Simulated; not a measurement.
# Zr with a Zr vacancy: spectral function in the small cell's zone

How much of the parent's band structure survives the defect in Zr with a Zr vacancy?

Method: DFT, LDA, plane-wave PAW, default files, scalar-relativistic.

## (1) The host crystal

Symmetry: P6_3/mmc, No. 194, hexagonal system. Conventional cell: a = 3.232 Å, b = 3.232 Å, c = 5.147 Å, α = 90.00°, β = 90.00°, γ = 120.00°. Nearest to Zr lie 12 Zr at 3.18 to 3.23 Å.

As a file:

```cif
data_structure
_symmetry_space_group_name_H-M 'P 1'
_symmetry_Int_Tables_number 1
_cell_length_a 3.2320
_cell_length_b 3.2320
_cell_length_c 5.1470
_cell_angle_alpha 90.000
_cell_angle_beta 90.000
_cell_angle_gamma 120.000
_cell_volume 46.56
loop_
_atom_site_label
_atom_site_type_symbol
_atom_site_fract_x
_atom_site_fract_y
_atom_site_fract_z
_atom_site_occupancy
Zr1 Zr 0.66667 0.33333 0.75000 1
Zr2 Zr 0.33333 0.66667 0.25000 1
```

## (2) The host crystal

The perfect host is the reference for the supercell.

input.yaml reads:

```yaml
crystal:
  lattice:
    - [3.232, 0.0, 0.0]
    - [-1.616, 2.798994105, 0.0]
    - [0.0, 0.0, 5.147]
  atoms:
    - { symbol: Zr, position: [0.6666666667, 0.3333333333, 0.75] }
    - { symbol: Zr, position: [0.3333333333, 0.6666666667, 0.25] }
kpoints:
  mp_grid: { grid: [12, 12, 6] }
scf:
  occupations: { method: fermi_dirac, width: 0.05 }
  n_extra_bands: 4
hamiltonian:
  xc: lda
  pseudopotentials: { kind: paw }
output:
  forces: true
  stress: true
```

On the command line:

```bash
$ dft run input.yaml --threads 2 --pin off --max-ram 6144MiB --backend cpu --events-out ev --progress --plain --runs-dir out
```

Numbers of over 12 decimals in the logs are rounded to 6 here.

Log:

```text
scf.n_extra_bands = 4 over 12 filled bands (N_el = 24.0): the run solves 16 bands
Engine: dft, aarch64-unknown-linux-gnu
Pseudopotentials: kind: paw
Pseudopotential: Zr, paw, valence charge 12, recommended cutoff 420 eV (normal), Zr.paw
Functional definition: SPW92
  exchange = slater_x
  correlation = pw_c
Crystal: 2 atoms, lattice volume = 46.562 Å³
Basis set: ecut = 420 eV, 929 PW (Γ)
Bands: 16, of which v1, the nominal top of the filled ones, is band 12 counted from 1 (11 counted from 0)
Symmetry: 24 space group operations
Space group: P63/mmc (ITA 194), of the structure as read, at distance tolerance 3.6e-5 Å
k-points: 76 of 864
Non-local potential: Zr, projectors of the file, l = 0: 3, l = 1: 2, l = 2: 2, l = 3: 2
PAW form: soft (Blöchl's): semilocal exchange-correlation on the pseudo side does not see the compensation charge
PAW frozen core: Zr, regenerated for the run's functional, and the local potential with it (the file was generated under x = pbe(κ = 0.804, μ = 0.219515), c = pbe(β = 0.066725))
PAW one-centre angular grid: Zr, 590 points (default); XC on 64 Gauss nodes
Initial density: superposition of atomic densities (neutral atoms: chi_scale 0, normalization atom), corrected by the library's trained network
Initial wavefunctions: pseudopotential atomic-orbital guess
Functional: x = slater, c = lda
SCF iter   1: F=—  HF=-8154.874238 eV  |F-HF|=—  |Δ(HF+E_count)|=         —  Δρ=5.57e-3  dr2=4.41e-3  ethr=1.77e-3  ⟨swp⟩=4.8  Hψ=5188  notcnv=0
preconditioner: auto → Kerker (q_TF=auto, 2.443 Å⁻¹)  [metal: Δε(μ)=0.007 eV  Ē_g=3.116 eV  σ=0.050 eV  W_gap=0.03  n_scr=10 (ndim 8)  ℏωp=15.4 eV  f_vac=0.000  D(μ)=2.20/eV (n_scr^D=22)]
SCF iter   2: F=—  HF=-8154.873169 eV  |F-HF|=—  |Δ(HF+E_count)|=   1.07e-3  Δρ=3.13e-3  dr2=1.47e-3  ethr=1.84e-5  ⟨swp⟩=1.9  Hψ=2540  notcnv=0
SCF iter   3: F=—  HF=-8154.873166 eV  |F-HF|=—  |Δ(HF+E_count)|=   2.78e-6  Δρ=3.57e-4  dr2=2.96e-5  ethr=6.11e-6  ⟨swp⟩=2.2  Hψ=2040  notcnv=0
SCF iter   4: F=—  HF=-8154.873161 eV  |F-HF|=—  |Δ(HF+E_count)|=   5.43e-6  Δρ=9.00e-5  dr2=3.22e-6  ethr=1.23e-7  ⟨swp⟩=2.6  Hψ=2227  notcnv=0
SCF iter   5: F=—  HF=-8154.873161 eV  |F-HF|=—  |Δ(HF+E_count)|=   4.86e-8  Δρ=2.80e-5  dr2=3.24e-7  ethr=1.34e-8  ⟨swp⟩=1.4  Hψ=1274  notcnv=0
SCF iter   6: F=-8154.873161 eV  HF=-8154.873161 eV  |F-HF|=7.71e-9  |Δ(HF+E_count)|=   9.21e-8  Δρ=6.92e-6  dr2=1.25e-8  ethr=4.17e-10  ⟨swp⟩=4.0  Hψ=3712  notcnv=0
SCF 1 converged in 6 iterations: F = -8154.873161 eV  dr2 = 1.25e-8
  greatest PAW one-centre occupation: 0.998 electrons in one spin orbital (limit 2), on the Zr atom at site 1 (counted from 0), in its partial waves of l = 0
SCF converged after 6 iterations
Free energy (F): -8154.873161 eV
Harris-Foulkes:  -8154.873161 eV  (|F-HF|=7.71e-9)
Internal energy: -8154.854760 eV  (E = F + TS)
E sigma→0 (E₀):  -8154.863960 eV
Entropy (-TS):   -0.018401 eV (-9.200 meV/atom)
Fermi energy:    13.726537 eV
--- Per-component energies (eV) ---
  E_band       = -198.724735
  E_kinetic    = 665.577681
  E_local      = -1263.697232  (includes V_loc(G=0)·N_el)
  E_nonlocal   = 169.660056
  E_hartree    = 388.744160
  E_xc         = -320.069751
  E_vxc        = -380.072390  (∫ρ·V_xc dr)
  E_paw        = -5698.664623  (= ΣΔE_a)
  E_vpaw       = -167.678376  (= ΣTr[D̂ρ^β])
  E_aug_tail   = 0.000046  (compensation charges beyond the density's cutoff)
  E_ewald      = -2097.145899
  E_core_change = 0.740802  (= ΣΔE_core)
  E_smearing   = -0.018401  (= −TS)
  E_closure    = 0.000000  (closes the sum)
  Σ components = -8154.873161   (vs F -8154.873161, Δ=0.00e0)
--- Forces (eV/Å), atoms counted from 1 ---
  atom   1  Zr     0.00000000    -0.00000000     0.00000000
  atom   2  Zr     0.00000000     0.00000000     0.00000000
  max |Σ_I F_I| component: 6.94e-18 eV/Å
--- Stress (GPa, compression-positive) ---
       -6.169125       0.000000       0.000000
       -0.000000      -6.169125       0.000000
        0.000000       0.000000      -5.823011
  P = ⅓ Tr σ = -6.0538 GPa (-60.538 kbar)
```

Elapsed: 1.5 s, on 2 threads of Arm Neoverse V1, shared host; peak memory 0.33 GiB.

This step gave:

| Quantity | Value |
| --- | --- |
| free energy | -8154.8732 eV |
| energy at zero smearing | -8154.8640 eV |
| smearing term TS | 0.01840 eV |
| Fermi energy | 13.73 eV |
| symmetry operations | 24 |
| pressure | -6.054 GPa |

At this lattice the functional leaves a pressure of -6.1 GPa, which narrows the bands against the functional's own equilibrium.

The run ends at a pressure of -6.05 GPa.

## (3) Relaxing the atoms

System of this step: Zr. The cell holds 15 atoms: 15 Zr. Cell: a = 7.605 Å, b = 7.605 Å, c = 8.263 Å, α = 114.9°, β = 65.1°, γ = 85.2°. It derives from Zr. How the cell was made: vacancy; removed: Zr. Nearest the centre at fractional (0.458, 0.208, 0.000): Zr7 at 3.18 Å, Zr6 at 3.18 Å, Zr3 at 3.18 Å, Zr8 at 3.18 Å, Zr4 at 3.18 Å, Zr5 at 3.18 Å, Zr12 at 3.23 Å, Zr9 at 3.23 Å.

Atoms near a foreign or missing neighbour move off the ideal sites, so they are relaxed first.

input.yaml reads:

```yaml
crystal:
  lattice:
    - [-4.848, 2.798994105, 5.147]
    - [-4.848, 2.798994105, -5.147]
    - [-3.232, -5.59798821, 5.147]
  atoms:
    - { symbol: Zr, position: [0.2916666666, 0.0416666666, 0.5] }
    - { symbol: Zr, position: [0.7916666666, 0.5416666667, 0.5] }
    - { symbol: Zr, position: [0.6666666667, 0.1666666667, 0.25] }
    - { symbol: Zr, position: [0.1666666666, 0.6666666667, 0.25] }
    - { symbol: Zr, position: [0.0416666666, 0.2916666667, 0.0] }
    - { symbol: Zr, position: [0.5416666666, 0.7916666667, 0.0] }
    - { symbol: Zr, position: [0.9166666666, 0.9166666667, 0.75] }
    - { symbol: Zr, position: [0.4166666666, 0.4166666666, 0.75] }
    - { symbol: Zr, position: [0.2083333334, 0.4583333333, 0.5] }
    - { symbol: Zr, position: [0.7083333334, 0.9583333334, 0.5] }
    - { symbol: Zr, position: [0.5833333333, 0.5833333334, 0.25] }
    - { symbol: Zr, position: [0.0833333334, 0.0833333334, 0.25] }
    - { symbol: Zr, position: [0.9583333334, 0.7083333333, 0.0] }
    - { symbol: Zr, position: [0.8333333333, 0.3333333334, 0.75] }
    - { symbol: Zr, position: [0.3333333334, 0.8333333333, 0.75] }
kpoints:
  mp_grid: { grid: [6, 6, 6] }
scf:
  occupations: { method: fermi_dirac, width: 0.05 }
  n_extra_bands: 17
hamiltonian:
  xc: lda
  pseudopotentials: { kind: paw }
output:
  forces: true
relax:
  f_tol: 0.04
  max_steps: 40
```

Log:

```text
[...]
Crystal: 15 atoms, lattice volume = 372.492 Å³
Basis set: ecut = 420 eV, 7295 PW (Γ)
Bands: 107, of which v1, the nominal top of the filled ones, is band 90 counted from 1 (89 counted from 0)
Symmetry: 4 space group operations
[...]
k-points: 46 of 216 (time reversal used)
[...]
SCF iter   1: F=—  HF=-61158.986705 eV  |F-HF|=—  |Δ(HF+E_count)|=         —  Δρ=6.80e-3  dr2=2.39e-1  ethr=1.77e-3  ⟨swp⟩=6.8  Hψ=19856  notcnv=0
[...]
SCF iter   6: F=-61158.963493 eV  HF=-61158.963509 eV  |F-HF|=1.60e-5  |Δ(HF+E_count)|=   6.34e-6  Δρ=5.19e-5  dr2=3.27e-5  ethr=2.22e-8  ⟨swp⟩=2.9  Hψ=15683  notcnv=0
SCF 1 converged in 6 iterations: F = -61158.963493 eV  dr2 = 3.27e-5
[...]
relax step   1: F+E_penalty+E_count = -61158.96349287 eV  Δ(F+E_penalty+E_count) = +0.000e0 eV  max|allowed force component| = 2.790e-1 eV/Å  Δτ_max = 0.0000 Å  (6 SCF iters, dr2 threshold 4.00e-5 eV, accepted)
[...]
iter 1 solved again at ethr=1.43e-4 eV; its pass at ethr=3.10e-3 eV (dr2=2.58e-1 eV) is discarded
[...]
SCF iter   8: F=-61158.992416 eV  HF=-61158.992416 eV  |F-HF|=3.91e-7  |Δ(HF+E_count)|=   5.00e-7  Δρ=7.49e-6  dr2=6.57e-7  ethr=2.70e-9  ⟨swp⟩=3.3  Hψ=10799  notcnv=0
SCF 2 converged in 8 iterations: F = -61158.992416 eV  dr2 = 6.57e-7
relax step   2: F+E_penalty+E_count = -61158.99241565 eV  Δ(F+E_penalty+E_count) = -2.892e-2 eV  max|allowed force component| = 1.089e-1 eV/Å  Δτ_max = 0.0813 Å  (8 SCF iters, dr2 threshold 4.86e-6 eV, accepted)
SCF iter   1: F=—  HF=-61159.001704 eV  |F-HF|=—  |Δ(HF+E_count)|=         —  Δρ=1.18e-3  dr2=1.79e-2  ethr=1.20e-4  ⟨swp⟩=3.1  Hψ=8503  notcnv=0
[...]
SCF iter   8: F=-61158.998860 eV  HF=-61158.998860 eV  |F-HF|=1.74e-8  |Δ(HF+E_count)|=   1.90e-8  Δρ=1.49e-6  dr2=2.94e-8  ethr=5.56e-11  ⟨swp⟩=4.0  Hψ=11203  notcnv=0
SCF 3 converged in 8 iterations: F = -61158.998860 eV  dr2 = 2.94e-8
relax step   3: F+E_penalty+E_count = -61158.99885980 eV  Δ(F+E_penalty+E_count) = -6.444e-3 eV  max|allowed force component| = 1.197e-2 eV/Å  Δτ_max = 0.0173 Å  (8 SCF iters, accepted)
SCF converged after 8 iterations
Free energy (F): -61158.998860 eV
[...]
Internal energy: -61158.862418 eV  (E = F + TS)
E sigma→0 (E₀):  -61158.930639 eV
Entropy (-TS):   -0.136442 eV (-9.096 meV/atom)
Fermi energy:    12.549022 eV
[...]
--- Forces (eV/Å), atoms counted from 1 ---
  atom   1  Zr    -0.00990888     0.00572090    -0.00000000
  atom   2  Zr    -0.00990888     0.00572090    -0.00000000
  atom   3  Zr    -0.00002341     0.00120846     0.00076766
  atom   4  Zr    -0.00002341     0.00120846    -0.00076766
  atom   5  Zr    -0.00555514     0.00320726     0.00628835
  atom   6  Zr    -0.00555514     0.00320726    -0.00628835
  atom   7  Zr    -0.00105826    -0.00058396     0.00076766
  atom   8  Zr    -0.00105826    -0.00058396    -0.00076766
  atom   9  Zr     0.00389963    -0.00013055     0.00000000
  atom  10  Zr     0.00206287    -0.00331191     0.00000000
  atom  11  Zr     0.01063005    -0.00768689     0.00000000
  atom  12  Zr     0.00423120    -0.00990563     0.00000000
  atom  13  Zr    -0.01040286     0.00600609     0.00000000
  atom  14  Zr     0.01197207    -0.00536245     0.00000000
  atom  15  Zr     0.01069413     0.00128849     0.00000000
  max |Σ_I F_I| component: 4.29e-6 eV/Å
--- Relaxed structure (3 steps of the walk, 3 accepted, 0 SCFs on fresh bases) ---
  F+E_penalty+E_count = -61158.99885980 eV   max|allowed force component| = 1.197e-2 eV/Å
  atoms:
    - { symbol: Zr, position: [0.291937, 0.041937, 0.5] }
    - { symbol: Zr, position: [0.791937, 0.541937, 0.500000] }
    - { symbol: Zr, position: [0.668038, 0.166579, 0.251419] }
    - { symbol: Zr, position: [0.165160, 0.669457, 0.251419] }
    - { symbol: Zr, position: [0.045667, 0.288016, 0.0] }
    - { symbol: Zr, position: [0.538016, 0.795667, 0.0] }
    - { symbol: Zr, position: [0.919457, 0.915160, 0.748581] }
    - { symbol: Zr, position: [0.416579, 0.418038, 0.748581] }
    - { symbol: Zr, position: [0.206420, 0.455910, 0.499489] }
    - { symbol: Zr, position: [0.705910, 0.956420, 0.500511] }
    - { symbol: Zr, position: [0.591343, 0.583138, 0.241795] }
    - { symbol: Zr, position: [0.076837, 0.084343, 0.257506] }
    - { symbol: Zr, position: [0.956886, 0.706886, 1.1102230246251565e-16] }
    - { symbol: Zr, position: [0.833138, 0.341343, 0.758205] }
    - { symbol: Zr, position: [0.334343, 0.826837, 0.742494] }
```

It took 5 min on 2 threads; peak memory 1.5 GiB.

The steps of the relaxation:

| step | energy less that of the first step (eV) | largest force component (eV/Å) |
| --- | --- | --- |
| 1 | 0.0000 | 0.2790 |
| 2 | -0.0289 | 0.1089 |
| 3 | -0.0354 | 0.0120 |

The run keeps the 4 symmetry operations that it works with, so distortions that break them were not tested.

The atoms that moved most (Å):

| atom | dx | dy | dz | length |
| --- | --- | --- | --- | --- |
| Zr14 | -0.064 | -0.024 | 0.000 | 0.069 |
| Zr11 | -0.011 | 0.068 | 0.000 | 0.069 |
| Zr12 | 0.002 | -0.057 | 0.000 | 0.057 |
| Zr15 | 0.051 | 0.027 | 0.000 | 0.057 |
| Zr5 | -0.002 | 0.001 | 0.039 | 0.039 |
| Zr6 | -0.002 | 0.001 | -0.039 | 0.039 |
| Zr10 | 0.019 | -0.015 | 0.000 | 0.024 |
| Zr9 | 0.023 | -0.009 | 0.000 | 0.024 |

Final coordinates:

```cif
data_structure
_symmetry_space_group_name_H-M 'P 1'
_symmetry_Int_Tables_number 1
_cell_length_a 7.6045
_cell_length_b 7.6045
_cell_length_c 8.2629
_cell_angle_alpha 114.936
_cell_angle_beta 65.064
_cell_angle_gamma 85.193
_cell_volume 372.49
loop_
_atom_site_label
_atom_site_type_symbol
_atom_site_fract_x
_atom_site_fract_y
_atom_site_fract_z
_atom_site_occupancy
Zr1 Zr 0.29194 0.04194 0.50000 1
Zr2 Zr 0.79194 0.54194 0.50000 1
Zr3 Zr 0.66804 0.16658 0.25142 1
Zr4 Zr 0.16516 0.66946 0.25142 1
Zr5 Zr 0.04567 0.28802 0.00000 1
Zr6 Zr 0.53802 0.79567 0.00000 1
Zr7 Zr 0.91946 0.91516 0.74858 1
Zr8 Zr 0.41658 0.41804 0.74858 1
Zr9 Zr 0.20642 0.45591 0.49949 1
Zr10 Zr 0.70591 0.95642 0.50051 1
Zr11 Zr 0.59134 0.58314 0.24179 1
Zr12 Zr 0.07684 0.08434 0.25751 1
Zr13 Zr 0.95689 0.70689 0.00000 1
Zr14 Zr 0.83314 0.34134 0.75821 1
Zr15 Zr 0.33434 0.82684 0.74249 1
```

Numbers from this step:

```
free energy             : -61158.9989 eV
energy at zero smearing : -61158.9306 eV
smearing term TS        : 0.1364 eV
Fermi energy            : 12.55 eV
symmetry operations     : 4
```

The relaxation ends 2.4 meV an atom lower, with a largest force component of 0.012 eV/Å.

(Continued in part 2 of 2.)

[Logs are printed without paths, hosts, clocks, repeated set-up lines and the standing remarks that a program may print on its own settings, such as how far it seeks lower states.]

[Hosts, paths, dates, database ids (printed as entryN), source tags and the programs' standing remarks are cut or masked in the printed files.]

[Maps of the electrostatic potential energy from the program leave out the sawtooth potential of an applied field or a dipole correction, so their vacuum need not be flat; work functions include it.]
